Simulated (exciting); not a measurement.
Consider NbAgO3, space group Pm-3m.

```xyz
5
Lattice="4.0240 0.0000 0.0000 0.0000 4.0240 0.0000 0.0000 0.0000 4.0240" Properties=species:S:1:pos:R:3 pbc="T T T"
Ag    2.0120    2.0120    2.0120
Nb    0.0000    0.0000    0.0000
O     0.0000    0.0000    2.0120
O     0.0000    2.0120    0.0000
O     2.0120    0.0000    0.0000
```

Absorber: atom 3, with 2 Nb at 2.01 Å (linear, site symmetry 4/mmm). Method: exciting, all-electron LAPW+lo, LDA, exchange and screened direct term (singlet BSE), 4×4×4 shifted k points, 29 conduction bands, |G+q| up to 3 bohr⁻¹, full RPA screening with nempty = 54, Lorentzian half width 0.45 eV.

What does the O K spectrum look like, and is there a bound core exciton?

Bound core exciton? Undecided on this mesh: the first bright state (over 5 % of the brightest) lies at 0.04 eV from the Kohn–Sham onset and at -0.15 eV from the lowest bare transition of its own mesh; weaker or dark states reach down to -0.15 eV. Maxima (height): 1.1 eV (1.00), 3.7 eV (0.42), 6.4 eV (0.66), 12.0 eV (0.51), 15.5 eV (0.17) and 18.6 eV (0.35).

Energy from the Kohn–Sham onset, core level to the lowest empty state found on the meshes used; Im ε in relative units:

| E (eV) | Im ε |
| --- | --- |
| -3.5 | 0.02 |
| -3.0 | 0.03 |
| -2.5 | 0.04 |
| -2.0 | 0.05 |
| -1.5 | 0.08 |
| -1.0 | 0.13 |
| -0.5 | 0.26 |
| 0.0 | 0.59 |
| 0.5 | 0.66 |
| 1.0 | 0.96 |
| 1.5 | 0.75 |
| 2.0 | 0.46 |
| 2.5 | 0.40 |
| 3.0 | 0.36 |
| 3.5 | 0.39 |
| 4.0 | 0.39 |
| 4.5 | 0.37 |
| 5.0 | 0.34 |
| 5.5 | 0.37 |
| 6.0 | 0.55 |
| 6.5 | 0.65 |
| 7.0 | 0.54 |
| 7.5 | 0.44 |
| 8.0 | 0.37 |
| 8.5 | 0.26 |
| 9.0 | 0.18 |
| 9.5 | 0.15 |
| 10.0 | 0.11 |
| 10.5 | 0.12 |
| 11.0 | 0.21 |
| 11.5 | 0.42 |
| 12.0 | 0.51 |
| 12.5 | 0.45 |
| 13.0 | 0.31 |
| 13.5 | 0.23 |
| 14.0 | 0.15 |
| 14.5 | 0.13 |
| 15.0 | 0.15 |
| 15.5 | 0.17 |
| 16.0 | 0.16 |
| 16.5 | 0.16 |
| 17.0 | 0.20 |
| 17.5 | 0.25 |
| 18.0 | 0.29 |
| 18.5 | 0.35 |
| 19.0 | 0.32 |
| 19.5 | 0.32 |
| 20.0 | 0.29 |
| 20.5 | 0.21 |
| 21.0 | 0.17 |
| 21.5 | 0.14 |
| 22.0 | 0.11 |
| 22.5 | 0.09 |
| 23.0 | 0.08 |

With 64 k points the binding energies are rough, and fine structure above the first lines is partly noise of the mesh. The kernel cutoff is low for a compact core orbital, so the effect of exchange is a lower bound. The zero comes from the unshifted 4×4×4 ground-state mesh; it is exact only where the band minimum lies on that mesh. The Kohn–Sham onset, 502 eV, is no photon energy: the scale needs a rigid shift. Bands and screening come from semilocal DFT, whose small gap overscreens. Vibrations and energy-dependent lifetimes are left out. The structure is a Materials Project entry, computed there, and may be a hypothetical form.

Wall times in the study that this comes from, which may hold more runs than are used here (exciting, LDA, LAPW, NbAgO3, 5 atoms, k-mesh 4×4×4), all on 2 MPI ranks of Arm Neoverse V2, shared host:

| run | empty bands | runs | wall time |
| --- | --- | --- | --- |
| SCF | – | 2 | 74 to 76 s each |
| core-level BSE | 29 | 1 | 27 min |

Each time is that of one step. Some steps read the files of earlier runs, which need not all be listed here.

[Banner, clock and machine lines of the logs are left out without a mark of their own.]

[Logs are printed without paths, hosts, clocks, repeated set-up lines and the standing remarks that a program may print on its own settings, such as how far it seeks lower states.]

[Hosts, paths, dates, database ids (printed as entryN), source tags and the programs' standing remarks are cut or masked in the printed files.]
